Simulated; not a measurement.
# Phonons of ZrCu (Pm-3m) against volume, part 2 of 2

Aim: how the phonons of ZrCu (Pm-3m) shift with volume, and the thermal expansion that follows.

DFT PBEsol, scalar-relativistic, plane waves, PAW; PAW set soft_1.

So far, highest frequency on the path or at a solved wavevector (cm⁻¹): step 2 (the dispersion) 203; step 4 (phonons at the other volume, volume ratio 0.97) 215.

### 5. Relaxing at another volume, volume ratio 1.03

The volume is scaled by 1.03 and held; symmetry leaves nothing to relax, so this is a single point. The modes can then be followed against volume.

Contents of input.yaml:

```yaml
crystal:
  lattice:
    - [3.2570000922, 0.0, 0.0]
    - [0.0, 3.2570000922, 0.0]
    - [0.0, 0.0, 3.2570000922]
  atoms:
    - { symbol: Zr, position: [0.5, 0.5, 0.5] }
    - { symbol: Cu, position: [0.0, 0.0, 0.0] }
kpoints:
  mp_grid: { grid: [16, 16, 16] }
hamiltonian:
  xc: pbesol
  pseudopotentials: { kind: paw, paw: { folder: soft_1 }, xc_functional: pbe }
scf:
  occupations: { method: methfessel_paxton, width: 0.2 }
output:
  forces: true
  stress: true
  eigenvalues: true
```

Started as:

```console
> dft run input.yaml --threads 4 --pin off --max-ram 10240MiB --backend cpu --events-out ev --progress --plain --runs-dir out
```

Numbers of over 12 decimals in the logs are rounded to 6 here.

The log of the run:

```text
[...]
Crystal: 2 atoms, lattice volume = 34.550 Å³
Basis set: ecut = 420 eV, 691 PW (Γ), exchange–correlation on 48×48×48 points (8 copies of the dense FFT grid, shifted against one another)
Bands: 20, of which v1, the nominal top of the filled ones, is band 16 counted from 1 (15 counted from 0)
Symmetry: 48 space group operations
[...]
k-points: 165 of 4096
[...]
--- Band table (eV; the first three rows and the last of 165) ---
  k-point 0: bands = [... 12 lower, 11.8951, 11.8951, 14.8192, 14.8192, 18.8781, 18.8781, 18.8781, 21.7456]
  k-point 1: bands = [... 12 lower, 11.8925, 11.9001, 14.8035, 14.8365, 18.6424, 18.6424, 18.8734, 21.4859]
  k-point 2: bands = [... 12 lower, 11.8857, 11.9146, 14.7571, 14.8695, 18.1225, 18.1225, 18.8598, 20.8785]
  k-point 164: bands = [... 12 lower, 12.3435, 12.4850, 12.4850, 12.4850, 17.4529, 20.2609, 20.2609, 21.9727]
[key lines of the parts left out:]
SCF converged after 11 iterations
Free energy (F): -10717.653117 eV
Fermi energy:    14.900614 eV
P = ⅓ Tr σ = -3.6367 GPa (-36.367 kbar)
```

The job ended after 2.5 s (4 threads of Arm Neoverse V1, shared host; peak memory 0.46 GiB).

Numbers from this step:

- pressure: -3.637 GPa
- volume per atom: 17.28 Å³

The run ends at a pressure of -3.64 GPa.

### 6. Phonons at the other volume, volume ratio 1.03

The phonons are repeated at this volume on the same k and q meshes.

Changes to input.yaml since step 5:

```diff
@@ -16,4 +16,11 @@
 output:
-  forces: true
-  stress: true
   eigenvalues: true
+phonons:
+  method: dfpt
+  qmesh: [4, 4, 4]
+  temperatures: { t_max: 1000, t_step: 50 }
+  qpath:
+    path:
+      - [[0.0, 0.0, 0.0], [0.0, 0.5, 0.0], [0.5, 0.5, 0.0], [0.0, 0.0, 0.0], [0.5, 0.5, 0.5], [0.0, 0.5, 0.0]]
+      - [[0.5, 0.5, 0.5], [0.5, 0.5, 0.0]]
+    npoints: 10
```

The log of the run:

```text
[...]
Crystal: 2 atoms, lattice volume = 34.550 Å³
Basis set: ecut = 420 eV, 691 PW (Γ), exchange–correlation on 48×48×48 points (8 copies of the dense FFT grid, shifted against one another)
Bands: 20, of which v1, the nominal top of the filled ones, is band 16 counted from 1 (15 counted from 0)
Symmetry: 48 space group operations
k-points: 165 of 4096
[...]
k-point 164: bands = [... 12 lower, 12.3435, 12.4850, 12.4850, 12.4850, 17.4528, 20.2609, 20.2609, 21.9727]
[...]
ASR residual: 2.919e-5 → 0.000e0 eV/Å²; symmetrization residual: 3.889e-6 eV/Å²
  ASR residual per site (eV/Å²): 8.16e-6 2.92e-5
  Γ frequencies (cm⁻¹): 0.00 0.00 0.00 147.95 147.95 147.95
--- Phonons (arbitrary-q DFPT): 10 irreducible q on the 4×4×4 mesh ---
[...]
interpolated dispersion: 62 rows × 6 modes
[...]
[key lines of the parts left out:]
SCF converged after 13 iterations
Free energy (F): -10717.653117 eV
Fermi energy:    14.900613 eV
```

It took 12 min on 4 threads; peak memory 3.8 GiB; 45 min of CPU time.

This step gave:

| Quantity | Value |
| --- | --- |
| sum-rule residual before enforcement | 2.92e-5 eV/Å² |
| lowest frequency on the path | -60.07 cm⁻¹ |
| highest frequency on the path or at a solved wavevector | 193.3 cm⁻¹ |
| highest optical mode at the zone centre (no LO-TO term) | 147.9 cm⁻¹ |
| lowest optical zone-centre mode | 147.9 cm⁻¹ |
| lowest mode on the q mesh (acoustic modes at Γ apart) | -58.12 cm⁻¹ |

Frequencies (cm⁻¹) solved at each irreducible wavevector; negative means imaginary. Frequencies by wavevector, by row:

| q in reciprocal lattice units | star | mode 1 | mode 2 | mode 3 | mode 4 | mode 5 | mode 6 |
| --- | --- | --- | --- | --- | --- | --- | --- |
| 0 0 0 | 1 | 0 | 0 | 0 | 147.9 | 147.9 | 147.9 |
| 0 0 0.25 | 6 | 57.7 | 57.7 | 86.8 | 141.9 | 141.9 | 147 |
| 0 0 -0.5 | 3 | 84 | 113.4 | 113.4 | 115.8 | 115.8 | 186.4 |
| 0 0.25 0.25 | 12 | -19.1 | 71.2 | 99.5 | 131.3 | 146.5 | 164.4 |
| 0 0.25 -0.5 | 12 | -50.6 | 80.2 | 100.6 | 113.8 | 165.1 | 191.3 |
| 0 -0.5 -0.5 | 3 | -58.1 | -58.1 | 93.9 | 105.4 | 185 | 185 |
| 0.25 0.25 0.25 | 8 | 62.3 | 66 | 66 | 158.8 | 158.8 | 159.3 |
| 0.25 0.25 -0.5 | 12 | -49.9 | 83.4 | 108 | 147.3 | 162.1 | 189.2 |
| 0.25 -0.5 -0.5 | 6 | 51.2 | 51.2 | 108.7 | 135.8 | 190.2 | 190.2 |
| -0.5 -0.5 -0.5 | 1 | 92.7 | 92.7 | 92.7 | 193.3 | 193.3 | 193.3 |

The highest optical mode at the zone centre (no LO-TO term) is 147.9 cm⁻¹, -11.2 cm⁻¹ against the base run.

### 7. Grüneisen parameters

The Grüneisen parameter of a mode is minus the logarithmic change of its frequency with volume, −d ln ω / d ln V; weighted by heat capacity it gives the expansion.

Numbers from this step:

| Quantity | Value |
| --- | --- |
| bulk modulus | 131.3 GPa |

The phonon branches at the labelled points (cm⁻¹):

| point | branch 1 | branch 2 | branch 3 | branch 4 | branch 5 | branch 6 |
| --- | --- | --- | --- | --- | --- | --- |
| Γ | 0 | 0 | 0 | 159 | 159 | 159 |
| halfway | 60 | 60 | 92 | 152 | 152 | 157 |
| X | 93 | 119 | 119 | 124 | 124 | 197 |
| halfway | -52 | 84 | 106 | 122 | 176 | 203 |
| M | -60 | -60 | 99 | 114 | 198 | 198 |
| halfway | -23 | 75 | 107 | 140 | 155 | 177 |
| Γ | 0 | 0 | 0 | 159 | 159 | 159 |
| halfway | 66 | 70 | 70 | 170 | 170 | 170 |
| R | 102 | 102 | 102 | 203 | 203 | 203 |
| halfway | -51 | 88 | 117 | 154 | 173 | 201 |
| X | 93 | 119 | 119 | 124 | 124 | 197 |
| jump to R | 102 | 102 | 102 | 203 | 203 | 203 |
| halfway | 57 | 57 | 118 | 142 | 202 | 202 |
| M | -60 | -60 | 99 | 114 | 198 | 198 |

The same for volume x 0.97:

| point | branch 1 | branch 2 | branch 3 | branch 4 | branch 5 | branch 6 |
| --- | --- | --- | --- | --- | --- | --- |
| Γ | 0 | 0 | 0 | 171 | 171 | 171 |
| X | 103 | 124 | 124 | 132 | 132 | 208 |
| M | -63 | -63 | 105 | 123 | 211 | 211 |
| Γ | 0 | 0 | 0 | 171 | 171 | 171 |
| R | 112 | 112 | 112 | 213 | 213 | 213 |
| X | 103 | 124 | 124 | 132 | 132 | 208 |
| R | 112 | 112 | 112 | 213 | 213 | 213 |
| M | -63 | -63 | 105 | 123 | 211 | 211 |

The same for volume x 1.03:

| point | branch 1 | branch 2 | branch 3 | branch 4 | branch 5 | branch 6 |
| --- | --- | --- | --- | --- | --- | --- |
| Γ | 0 | 0 | 0 | 148 | 148 | 148 |
| X | 84 | 113 | 113 | 116 | 116 | 186 |
| M | -58 | -58 | 94 | 105 | 185 | 185 |
| Γ | 0 | 0 | 0 | 148 | 148 | 148 |
| R | 93 | 93 | 93 | 193 | 193 | 193 |
| X | 84 | 113 | 113 | 116 | 116 | 186 |
| R | 93 | 93 | 93 | 193 | 193 | 193 |
| M | -58 | -58 | 94 | 105 | 185 | 185 |

The first set of phonon branches as a text plot (rows in cm⁻¹):

```
    209 |
    198 |      ***********                  *********************
    186 |           **    ***            ****    **
    175 |     *            ****         ***       ***      *
    163 |** **     *           *********           * **     *
    151 |  ***    *          ****  *   *            *  *
    140 |     *              ***    *                *       *
    128 |      *****      ***        **               ****
    116 |      **** ******    *      **            *** *** ******
    105 |    **   *******    *              *******   *   *    **
     93 |   *  **        **    *       *   * *  *** **   *
     82 |     *  *         **       *    ** *    * *       *
     70 |    *      *        *  *       *               *   *
     58 |  **             *   *            *      *          *
     47 |                      *   *   * **
     35 | **         *          **   **
     23 |**       *                                *
     12 |*                       * **                  *
      0 |                         *
    -11 |                       **
    -23 |                *   ***                              *
    -35 |          *  *   ***
    -46 |                *                          *          *
    -58 |           *****                            **         *
         Γ      X      M          Γ            R        X|R     M
```

### 8. Summary of results

| Item | Value |
| --- | --- |
| bulk modulus | 131 GPa |

**Reading.** No expansion is given, because modes are imaginary at one volume or more. The highest optical mode at Γ goes from 171 to 148 cm⁻¹ as the cell grows, a Grüneisen parameter of 2.39. Branches are matched by rank, so values near crossings are rough. With no gap, or one that is small against the smearing, the frequencies hang on the k mesh and the smearing, most of all near Kohn anomalies. The phonon runs are without spin polarisation, although the cell has an odd electron count. The PAW files were made for PBE and serve the other functionals too.

[Logs are printed without paths, hosts, clocks, repeated set-up lines and the standing remarks that a program may print on its own settings, such as how far it seeks lower states.]

[Hosts, paths, dates, database ids (printed as entryN), source tags and the programs' standing remarks are cut or masked in the printed files.]
